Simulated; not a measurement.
## MnS (Browneite) in F-43m, not its usual structure: which magnetic order is lowest

A self-consistent run ends on one state, which hangs on the start. Several orders of MnS (Browneite) in F-43m, not its usual structure are therefore started and their energies compared.

Main program and level: unnamed code; PBEsol with U = 4 eV on Mn d; plane-wave spin-polarised DFT, collinear, default PAW files, self-consistent single point.

### Step 1. The starting structure

Symmetry: F-43m, No. 216, cubic system. Conventional cell: a = 5.600 Å, b = 5.600 Å, c = 5.600 Å, α = 90.00°, β = 90.00°, γ = 90.00°. Nearest to Mn lie 4 S at 2.42 Å. Nearest to S lie 4 Mn at 2.42 Å. Farther neighbours and most contacts between anions are not listed.

### Step 2. Run 1 (ferro +)

The first start has every moment pointing the same way.

Contents of input.yaml:

```yaml
crystal:
  lattice:
    - [0.0, 2.8, 2.8]
    - [2.8, 0.0, 2.8]
    - [2.8, 2.8, 0.0]
  atoms:
    - { symbol: Mn, position: [0.0, 0.0, 0.0], spin: 4.5 }
    - { symbol: S, position: [0.25, 0.25, 0.25] }
magnetization:
  spin_polarized: true
kpoints:
  mp_grid: { grid: [10, 10, 10] }
hamiltonian:
  xc: pbesol
  hubbard:
    sites: [{ species: Mn, l: d, u_eff: 4.0 }]
    projectors: ortho-atomic
scf:
  occupations: { method: fermi_dirac, width: 0.02 }
checkpoint:
  write: ground.run
  compress: false
  write_wavefunctions: false
  write_every: 100000
```

Launch:

```sh
$ dft run input.yaml --threads 4 --pin off --max-ram 8192MiB --backend cpu --events-out ev --progress --plain --runs-dir out
```

Numbers of over 12 decimals in the logs are rounded to 6 here.

Log:

```text
Engine: dft, aarch64-unknown-linux-gnu
Pseudopotentials: kind: paw
Pseudopotential: Mn, paw, valence charge 15, recommended cutoff 420 eV (normal), Mn.paw
Pseudopotential: S, paw, valence charge 6, recommended cutoff 420 eV (normal), S.paw
Functional definition: PBEsol
  exchange = pbesol_x
  correlation = pbesol_c
Crystal: 2 atoms, lattice volume = 43.904 Å³
Basis set: ecut = 420 eV, 869 PW (Γ)
Bands: 17, of which v1, the nominal top of the filled ones, is band 11 counted from 1 (10 counted from 0)
Symmetry: 24 space group operations
Space group: F-43m (ITA 216), of the structure as read, at distance tolerance 3.5e-5 Å
Magnetic group: BNS 216.74 (UNI 1576), of the structure as read, at distance tolerance 3.5e-5 Å
k-points: 47 of 1000 (time reversal used)
Non-local potential: Mn, projectors of the file, l = 0: 3, l = 1: 2, l = 2: 3, l = 3: 1
Non-local potential: S, projectors of the file, l = 0: 2, l = 1: 2, l = 2: 2
PAW form: soft (Blöchl's): semilocal exchange-correlation on the pseudo side does not see the compensation charge
PAW frozen core: Mn, regenerated for the run's functional, and the local potential with it (the file was generated under x = pbe(κ = 0.804, μ = 0.219515), c = pbe(β = 0.066725))
PAW frozen core: S, regenerated for the run's functional, and the local potential with it (the file was generated under x = pbe(κ = 0.804, μ = 0.219515), c = pbe(β = 0.066725))
PAW one-centre angular grid: Mn, 590 points (default); XC on 64 Gauss nodes
PAW one-centre angular grid: S, 110 points (default); XC on 64 Gauss nodes
Initial density: superposition of atomic densities (chi_scale 0.1, normalization cell, long waves kept (reshape's long-wave potential 0.00 eV rms))
Starting moments: Σ|m| = 4.5 μB on 1 of 2 sites
Initial wavefunctions: pseudopotential atomic-orbital guess
Functional: x = pbesol(κ = 0.804, μ = 0.123457), c = pbesol(β = 0.046)
SCF iter   1: F=—  HF=-4753.629413 eV  |F-HF|=—  |Δ(HF+E_count)|=         —  Δρ=5.23e-2 (↑5.23e-2 ↓2.60e-2)  dr2=1.94e0  dr2_m=1.91e-1  M=5.000 μB ∫|m|=5.000 μB  β_m=1.00  ethr=3.10e-3  ⟨swp⟩=4.9  Hψ=7707  notcnv=0
preconditioner: auto → none  [insulator: Δε(μ)=0.762 eV  Ē_g=10.422 eV  σ=0.020 eV  W_gap=1.00  n_scr=14 (ndim 8)  ℏωp=20.2 eV  f_vac=0.000  D(μ)=0.00/eV (n_scr^D=0)  ε∞_Penn≈4.8]
SCF iter   2: F=—  HF=-4753.373198 eV  |F-HF|=—  |Δ(HF+E_count)|=   2.56e-1  Δρ=1.03e-2 (↑9.63e-3 ↓1.03e-2)  dr2=1.54e-1  dr2_m=7.93e-3  M=5.000 μB ∫|m|=5.000 μB  β_m=1.00  ethr=3.10e-3  ⟨swp⟩=2.8  Hψ=3762  notcnv=0  defer=149
SCF iter   3: F=—  HF=-4753.475194 eV  |F-HF|=—  |Δ(HF+E_count)|=   1.02e-1  Δρ=5.88e-3 (↑5.88e-3 ↓5.28e-3)  dr2=4.32e-2  dr2_m=6.43e-4  M=5.000 μB ∫|m|=5.000 μB  β_m=1.00  ethr=7.31e-4  ⟨swp⟩=2.5  Hψ=2474  notcnv=0  defer=149
SCF iter   4: F=—  HF=-4753.524948 eV  |F-HF|=—  |Δ(HF+E_count)|=   4.98e-2  Δρ=2.32e-3 (↑2.32e-3 ↓1.82e-3)  dr2=4.26e-3  dr2_m=1.10e-4  M=5.000 μB ∫|m|=5.000 μB  β_m=0.30  ethr=2.06e-4  ⟨swp⟩=2.3  Hψ=2347  notcnv=0  defer=149
Mixer restart at iter 4: flushing history
spin-set hold released at iteration 4 (site moments contracting): the magnetisation degrees of freedom join the quasi-Newton model from the next iteration; the mixer history was flushed
SCF iter   5: F=—  HF=-4753.548938 eV  |F-HF|=—  |Δ(HF+E_count)|=   2.40e-2  Δρ=1.53e-3 (↑1.53e-3 ↓1.19e-3)  dr2=1.67e-3  dr2_m=7.56e-5  M=5.000 μB ∫|m|=5.000 μB  β_m=0.64  ethr=2.03e-5  ⟨swp⟩=2.4  Hψ=2146  notcnv=0  defer=149
SCF iter   6: F=—  HF=-4753.572984 eV  |F-HF|=—  |Δ(HF+E_count)|=   2.40e-2  Δρ=7.09e-4 (↑7.09e-4 ↓4.58e-4)  dr2=7.61e-4  dr2_m=8.60e-6  M=5.000 μB ∫|m|=5.000 μB  β_m=0.53  ethr=7.94e-6  ⟨swp⟩=2.0  Hψ=2898  notcnv=0  defer=149
SCF iter   7: F=—  HF=-4753.572754 eV  |F-HF|=—  |Δ(HF+E_count)|=   2.30e-4  Δρ=2.35e-4 (↑2.35e-4 ↓1.38e-4)  dr2=3.24e-5  dr2_m=6.14e-6  M=5.000 μB ∫|m|=5.000 μB  β_m=0.47  ethr=3.62e-6  ⟨swp⟩=2.3  Hψ=2540  notcnv=0  defer=149
SCF iter   8: F=—  HF=-4753.572749 eV  |F-HF|=—  |Δ(HF+E_count)|=   4.93e-6  Δρ=6.95e-5 (↑6.95e-5 ↓6.32e-5)  dr2=9.01e-7  dr2_m=1.49e-6  M=5.000 μB ∫|m|=5.000 μB  β_m=0.67  ethr=1.54e-7  ⟨swp⟩=1.9  Hψ=2182  notcnv=0  defer=149
SCF iter   9: F=—  HF=-4753.572751 eV  |F-HF|=—  |Δ(HF+E_count)|=   1.99e-6  Δρ=2.73e-5 (↑2.73e-5 ↓1.57e-5)  dr2=1.30e-7  dr2_m=1.53e-7  M=5.000 μB ∫|m|=5.000 μB  β_m=0.73  ethr=4.29e-9  ⟨swp⟩=2.4  Hψ=2209  notcnv=0  defer=149
SCF iter  10: F=-4753.572751 eV  HF=-4753.572751 eV  |F-HF|=7.41e-9  |Δ(HF+E_count)|=   1.76e-7  Δρ=3.78e-6 (↑3.69e-6 ↓3.78e-6)  dr2=3.34e-10  dr2_m=5.47e-9  M=5.000 μB ∫|m|=5.000 μB  ethr=4.76e-10  ⟨swp⟩=3.0  Hψ=3208  notcnv=0
SCF 1 converged in 10 iterations: F = -4753.572751 eV  dr2 = 3.34e-10
  greatest PAW one-centre occupation: 1.003 electrons in one spin orbital (limit 2), on the Mn atom at site 0 (counted from 0), in its partial waves of l = 1
SCF converged after 10 iterations
Magnetization: 5.0000 μB (13.0000 up, 8.0000 down)
Absolute magnetization: 5.0000 μB (∫|ρ↑−ρ↓|)
Spin contamination: 0.0138 ħ² per cell (⟨S²⟩ above its minimum at these occupations)
Per-site moments (μB) at R_I (Å): [(4.343983, 1.000259), (0.046139, 1.000259)]
Free energy (F): -4753.572751 eV
Harris-Foulkes:  -4753.572751 eV  (|F-HF|=7.41e-9)
Internal energy: -4753.572751 eV  (E = F + TS)
E sigma→0 (E₀):  -4753.572751 eV
Fermi energy:    7.686675 eV
--- Per-component energies (eV) ---
  E_band       = -370.008667
  E_kinetic    = 404.187910
  E_local      = -2792.436631  (includes V_loc(G=0)·N_el)
  E_nonlocal   = 281.878652
  E_hartree    = 1142.105209
  E_xc         = -205.889230
  E_vxc        = -228.311886  (∫ρ·V_xc dr)
  E_hubbard    = 0.594529  (on-site DFT+U / exact-exchange correction)
  E_vhub       = -9.328774  (the Hubbard potential's part of the band-sum identity)
  E_paw        = -1860.147617  (= ΣΔE_a)
  E_vpaw       = -310.208732  (= ΣTr[D̂ρ^β])
  E_aug_tail   = -0.000008  (compensation charges beyond the density's cutoff)
  E_ewald      = -1724.097164
  E_core_change = 0.231600  (= ΣΔE_core)
  E_smearing   = -0.000000  (= −TS)
  E_closure    = 0.000000  (closes the sum)
  Σ components = -4753.572751   (vs F -4753.572751, Δ=0.00e0)
Occupation matrices written to <dir>
```

Run time: 1.6 s. Hardware: 4 threads of Arm Neoverse V2, shared host; peak memory 0.36 GiB.

In the SCF lines HF is the Harris–Foulkes energy and dr2 the Hartree energy of the density residual, in eV; the loop may stop once dr2 is under the threshold and the program's other checks hold. Hψ counts applications of the Hamiltonian.

Site moment by atom:

```csv
atom,site moment (μB)
Mn1,4.34
S2,0.05
```

The run ends ferromagnetic, with moments up to 4.34 μB.

### Step 3. Order 2, typed as antiferro q=(0,1/2,1/2) +−

Wavevectors q are in fractions of the reciprocal vectors of the first cell as typed.

Opposed moments come next; the k mesh has the same density, so that energies compare.

To compare like with like, the orbital state of the lowest run so far is carried over.

The cell is doubled to 4 atoms to hold this order.

Contents of input.yaml:

```yaml
crystal:
  lattice:
    - [0.0, 2.8, 2.8]
    - [5.6, 0.0, 5.6]
    - [5.6, 2.8, 2.8]
  atoms:
    - { symbol: Mn, position: [0.0, 0.0, 0.0], spin: 4.5 }
    - { symbol: Mn, position: [0.0, 0.5, 0.0], spin: -4.5 }
    - { symbol: S, position: [0.25, 0.0, 0.25] }
    - { symbol: S, position: [0.25, 0.5, 0.25] }
magnetization:
  spin_polarized: true
kpoints:
  mp_grid: { grid: [10, 5, 10] }
hamiltonian:
  xc: pbesol
  hubbard:
    occupation_matrices:
      a0_more:
        matrix:
          - [0.9962, 0.0, 0.0, 0.0, 0.0]
          - [0.0, 0.9928, 0.0, 0.0, 0.0]
          - [0.0, 0.0, 0.9928, 0.0, 0.0]
          - [0.0, 0.0, 0.0, 0.9962, 0.0]
          - [0.0, 0.0, 0.0, 0.0, 0.9928]
      a0_less:
        matrix:
          - [0.0259, 0.0, 0.0, 0.0, 0.0]
          - [0.0, 0.0788, 0.0, 0.0, 0.0]
          - [0.0, 0.0, 0.0788, 0.0, 0.0]
          - [0.0, 0.0, 0.0, 0.0259, 0.0]
          - [0.0, 0.0, 0.0, 0.0, 0.0788]
    sites:
      - { site: 0, l: d, u_eff: 4.0, starting_ns: [{ spin: up, occupation_matrix: a0_more }, { spin: down, occupation_matrix: a0_less }] }
      - { site: 1, l: d, u_eff: 4.0, starting_ns: [{ spin: up, occupation_matrix: a0_less }, { spin: down, occupation_matrix: a0_more }] }
    projectors: ortho-atomic
scf:
  occupations: { method: fermi_dirac, width: 0.02 }
  lower_state_search: "off"
checkpoint:
  write: ground.run
  compress: false
  write_wavefunctions: false
  write_every: 100000
output:
  write_density: true
  write_potential: true
  elf: true
  volumetric_format: npy
```

Log:

```text
[...]
Crystal: 4 atoms, lattice volume = 87.808 Å³
Basis set: ecut = 420 eV, 1715 PW (Γ)
Bands: 31, of which v1, the nominal top of the filled ones, is band 21 counted from 1 (20 counted from 0)
Symmetry: 8 space group operations
[...]
k-points: 63 of 500 (time reversal used)
[...]
Starting moments: Σ|m| = 9 μB on 2 of 4 sites
Starting magnetic order: antiferromagnet; a translation exchanges its spin sublattices: spin-degenerate at every k-point
[...]
SCF iter   1: F=—  HF=-9507.651735 eV  |F-HF|=—  |Δ(HF+E_count)|=         —  Δρ=4.14e-2 (↑4.14e-2 ↓4.14e-2)  dr2=4.61e0  dr2_m=2.33e-1  M=0.000 μB ∫|m|=9.213 μB  β_m=1.00  ethr=3.10e-3  ⟨swp⟩=5.7  Hψ=7921  notcnv=0
[...]
spin=Collinear: Resta preconditioning applied to the charge; magnetization (m = ρ↑ − ρ↓) channel mixes plain (no charge-response kernel on spin).
SCF iter   2: F=—  HF=-9507.238653 eV  |F-HF|=—  |Δ(HF+E_count)|=   4.13e-1  Δρ=1.58e-2 (↑1.58e-2 ↓1.58e-2)  dr2=8.02e-1  dr2_m=4.52e-2  M=0.000 μB ∫|m|=9.484 μB  β_m=1.00  ethr=3.10e-3  ⟨swp⟩=3.0  Hψ=4342  notcnv=0  defer=231
[...]
SCF iter  14: F=-9507.346418 eV  HF=-9507.346418 eV  |F-HF|=2.76e-8  |Δ(HF+E_count)|=   8.12e-9  Δρ=3.29e-6 (↑3.29e-6 ↓3.29e-6)  dr2=2.61e-8  dr2_m=1.30e-9  M=0.000 μB ∫|m|=9.635 μB  ethr=1.89e-11  ⟨swp⟩=1.3  Hψ=5522  notcnv=0
SCF 1 converged in 14 iterations: F = -9507.346418 eV  dr2 = 2.61e-8
[...]
SCF converged after 14 iterations
an eigenvalue changed by more than its tolerance at an iteration that met the thresholds in force, so the SCF went on 2 times, its first undamped step at iteration 13: the last check found none over its tolerance
Magnetization: 0.0000 μB (21.0000 up, 21.0000 down)
Absolute magnetization: 9.6342 μB (∫|ρ↑−ρ↓|, with the PAW one-centre terms)
[...]
Per-site moments (μB) at R_I (Å): [(4.270622, 1.000259), (-4.270622, 1.000259), (-4.3089729539075875e-16, 1.000259), (4.866695081320608e-16, 1.000259)]
Free energy (F): -9507.346418 eV
[...]
Internal energy: -9507.346418 eV  (E = F + TS)
E sigma→0 (E₀):  -9507.346418 eV
Fermi energy:    7.329702 eV
[...]
--- Specified on-site occupations, and those of the state reported ---
  electrons in the specified blocks: 10.5180 specified, 10.6037 found
  site 1 (l=d) ↑: largest change of an orbital's occupation 0.0178; electrons 0.2882 specified, 0.3401 found; spectral distance 0.0252
  site 0 (l=d) ↓: largest change of an orbital's occupation 0.0178; electrons 0.2882 specified, 0.3401 found; spectral distance 0.0252
[...]
--- Band table (eV; the first three rows and the last of 126) ---
  k-point 0 ↑: bands = [... 17 lower, 4.1108, 5.6193, 5.9891, 5.9891, 8.6294, 9.4158, 9.5869, 10.0488, ... 6 higher]
  k-point 1 ↑: bands = [... 17 lower, 4.1831, 5.4233, 5.7828, 5.9678, 9.0026, 9.5777, 9.6726, 10.0427, ... 6 higher]
  k-point 2 ↑: bands = [... 17 lower, 4.3681, 4.8898, 5.6243, 5.9183, 9.5390, 9.7213, 10.0331, 10.0998, ... 6 higher]
  k-point 62 ↓: bands = [... 17 lower, 3.7699, 3.9601, 3.9601, 4.3294, 9.2633, 9.2633, 9.8201, 10.1509, ... 6 higher]
Occupation matrices written to <dir>
```

The job ended after 6.4 s (4 threads; peak memory 0.56 GiB).

Site moment by atom:

```csv
atom,site moment (μB)
Mn1,4.27
Mn2,-4.27
S3,0.00
S4,0.00
```

The run ends antiferromagnetic, with moments up to 4.27 μB, 50.2 meV an atom below the first run in free energy.

### Step 4. Start 3: antiferro q=(0,0,1/2) +−

The density is converged from the given moments; the state reached depends on that start.

To compare like with like, the orbital state of the lowest run so far is carried over.

This order needs a doubled cell of 4 atoms.

This run holds the same structure in another cell (b 7.920 → 3.960 Å, c 6.859 → 7.920 Å, α 30.0 → 60.0°, β 54.7 → 60.0°).

Contents of input.yaml:

```yaml
crystal:
  lattice:
    - [0.0, 2.8, 2.8]
    - [2.8, 0.0, 2.8]
    - [5.6, 5.6, 0.0]
  atoms:
    - { symbol: Mn, position: [0.0, 0.0, 0.0], spin: 4.5 }
    - { symbol: Mn, position: [0.0, 0.0, 0.5], spin: -4.5 }
    - { symbol: S, position: [0.25, 0.25, 0.125] }
    - { symbol: S, position: [0.25, 0.25, 0.625] }
magnetization:
  spin_polarized: true
kpoints:
  mp_grid: { grid: [10, 10, 5] }
hamiltonian:
  xc: pbesol
  hubbard:
    occupation_matrices:
      a0_more:
        matrix:
          - [0.9956, 0.0, 0.0, -0.0001, 0.0]
          - [0.0, 0.9906, 0.0, 0.0, 0.0]
          - [0.0, 0.0, 0.9891, 0.0, 0.0]
          - [-0.0001, 0.0, 0.0, 0.9957, 0.0]
          - [0.0, 0.0, 0.0, 0.0, 0.9906]
      a0_less:
        matrix:
          - [0.0333, 0.0, 0.0, 0.0017, 0.0]
          - [0.0, 0.0895, 0.0, 0.0, 0.0]
          - [0.0, 0.0, 0.0966, 0.0, 0.0]
          - [0.0017, 0.0, 0.0, 0.0313, 0.0]
          - [0.0, 0.0, 0.0, 0.0, 0.0895]
    sites:
      - { site: 0, l: d, u_eff: 4.0, starting_ns: [{ spin: up, occupation_matrix: a0_more }, { spin: down, occupation_matrix: a0_less }] }
      - { site: 1, l: d, u_eff: 4.0, starting_ns: [{ spin: up, occupation_matrix: a0_less }, { spin: down, occupation_matrix: a0_more }] }
    projectors: ortho-atomic
scf:
  occupations: { method: fermi_dirac, width: 0.02 }
  lower_state_search: "off"
checkpoint:
  write: ground.run
  compress: false
  write_wavefunctions: false
  write_every: 100000
```

Log:

```text
[...]
Free energy (F): -9507.300094 eV
[...]
Internal energy: -9507.300094 eV  (E = F + TS)
E sigma→0 (E₀):  -9507.300094 eV
Fermi energy:    7.587812 eV
[...]
--- Specified on-site occupations, and those of the state reported ---
  electrons in the specified blocks: 10.6036 specified, 10.5840 found
[...]
Occupation matrices written to <dir>
[key lines of the parts left out:]
SCF converged after 13 iterations
Magnetization: 0.0000 μB (21.0000 up, 21.0000 down)
```

Elapsed: 19 s, on 4 threads; peak memory 1.1 GiB; 76 s of CPU time.

Site moment by atom:

```csv
atom,site moment (μB)
Mn1,4.29
Mn2,-4.29
S3,0.02
S4,-0.02
```

The run ends antiferromagnetic, with moments up to 4.29 μB, 38.6 meV an atom below the first run in free energy.

### Step 5. Run 4 (ferro +)

The density is converged from the given moments; the state reached depends on that start.

The same order again, its shells started from the orbital state of the lowest run.

Edit input.yaml of step 4 so:

```diff
@@ -4,8 +4,6 @@
     - [2.8, 0.0, 2.8]
-    - [5.6, 5.6, 0.0]
+    - [2.8, 2.8, 0.0]
   atoms:
     - { symbol: Mn, position: [0.0, 0.0, 0.0], spin: 4.5 }
-    - { symbol: Mn, position: [0.0, 0.0, 0.5], spin: -4.5 }
-    - { symbol: S, position: [0.25, 0.25, 0.125] }
-    - { symbol: S, position: [0.25, 0.25, 0.625] }
+    - { symbol: S, position: [0.25, 0.25, 0.25] }
 magnetization:
@@ -13,3 +11,3 @@
 kpoints:
-  mp_grid: { grid: [10, 10, 5] }
+  mp_grid: { grid: [10, 10, 10] }
 hamiltonian:
@@ -34,3 +32,2 @@
       - { site: 0, l: d, u_eff: 4.0, starting_ns: [{ spin: up, occupation_matrix: a0_more }, { spin: down, occupation_matrix: a0_less }] }
-      - { site: 1, l: d, u_eff: 4.0, starting_ns: [{ spin: up, occupation_matrix: a0_less }, { spin: down, occupation_matrix: a0_more }] }
     projectors: ortho-atomic
```

Log:

```text
[...]
Crystal: 2 atoms, lattice volume = 43.904 Å³
Basis set: ecut = 420 eV, 869 PW (Γ)
Bands: 17, of which v1, the nominal top of the filled ones, is band 11 counted from 1 (10 counted from 0)
Symmetry: 4 space group operations
k-points: 171 of 1000 (time reversal used)
[...]
Starting moments: Σ|m| = 4.5 μB on 1 of 2 sites
[...]
Per-site moments (μB) at R_I (Å): [(4.343990, 1.000259), (0.046110, 1.000259)]
Free energy (F): -4753.572751 eV
[...]
Internal energy: -4753.572751 eV  (E = F + TS)
E sigma→0 (E₀):  -4753.572751 eV
Fermi energy:    7.686685 eV
[...]
--- Specified on-site occupations, and those of the state reported ---
  electrons in the specified blocks: 5.3018 specified, 5.2589 found
[...]
Occupation matrices written to <dir>
[key lines of the parts left out:]
SCF converged after 11 iterations
Magnetization: 5.0000 μB (13.0000 up, 8.0000 down)
```

Run time: 6.9 s. Hardware: 4 threads; peak memory 0.56 GiB.

The run ends ferromagnetic, with moments up to 4.34 μB.

It ends on the same state as the earlier run of this order.

### Step 6. Energies of the orders

Lowest of the starts tried; no proof of the ground state. Ranking, by row:

```csv
typed order,final state,order kept,energy over the lowest (meV an atom),energy (meV a magnetic atom),largest moment (μB),net moment (μB a cell),atoms
"antiferro q=(0,1/2,1/2) +-",antiferromagnetic,yes,0,0,4.271,0,4
"antiferro q=(0,0,1/2) +-",antiferromagnetic,yes,11.58,23.16,4.288,0,4
ferro +,ferromagnetic,yes,50.23,100.5,4.344,5,2
```

### Step 7. Do the couplings give these energies?

Couplings from a run on the lowest state (constrained moments), the nearest shells, then any above a tenth of the largest J:

```csv
pair,distance (Å),mean J (meV),range within the shell (meV)
Mn–Mn,3.96,-5.82,0.21
Mn–Mn,5.60,-0.0847,0.055
Mn–Mn,6.86,0.0349,0.0053
Mn–Mn,7.92,0.0153,0.020
Mn–Mn,8.85,-8.8e-4,0
Mn–Mn,9.70,5.8e-4,0
Mn–Mn,10.48,-2.6e-4,0
```

With E = −Σ J e·e over ordered pairs, summed pair by pair out to 11.20 Å, the orders cost (meV a magnetic atom):

```csv
typed order,self-consistent,from the couplings
"antiferro q=(0,1/2,1/2) +-",0.0,0.0
"antiferro q=(0,0,1/2) +-",23.2,21.0
ferro +,100.5,91.0
```

### Step 8. What came out

```json
{"lowest state found": "antiferromagnetic (typed antiferro q=(0,1/2,1/2) +−)", "largest site moment in that state": "4.27 μB", "net moment a cell in that state": "0 μB", "next state": "antiferromagnetic, 23.2 meV a magnetic atom higher"}
```

**Reading.** Of the runs that finished, the antiferromagnetic state from the start «antiferro q=(0,1/2,1/2) +−» lies lowest, with moments up to 4.27 μB, 23 meV a magnetic atom below the next, another antiferromagnetic state. The moments on Mn change by no more than 2 % between the orders, so they keep their size. A coupling run on the lowest state with moments reads a negative rotation (-4.3 meV a cell at q = (-0.50, 0.40, -0.10) of its cell, a point of a coarse mesh), so another order, collinear or not, may lie lower; for orders in the ranking the self-consistent energies outweigh this reading. The couplings rank the orders as the self-consistent runs do; the largest miss is 9.47 meV, on an order at 100 meV.

To bear in mind: Only 3 distinct collinear end states were compared; further patterns, canted and longer-period orders are not in the ranking. The cell is a database entry; whether it is the phase that this substance takes at low temperature was not checked, so the results belong to this structure alone. The program's own search for lower states was off in the run that this rests on.

[Logs and program files are shortened in this print: banners, set-up blocks, solver, clock and traceback lines can be left out without a mark of their own.]

[Logs are printed without paths, hosts, clocks, repeated set-up lines and the standing remarks that a program may print on its own settings, such as how far it seeks lower states.]

[Hosts, paths, dates, database ids (printed as entryN), source tags and the programs' standing remarks are cut or masked in the printed files.]

[Where a cell is said to come from a database of computed structures, the database is the Materials Project.]
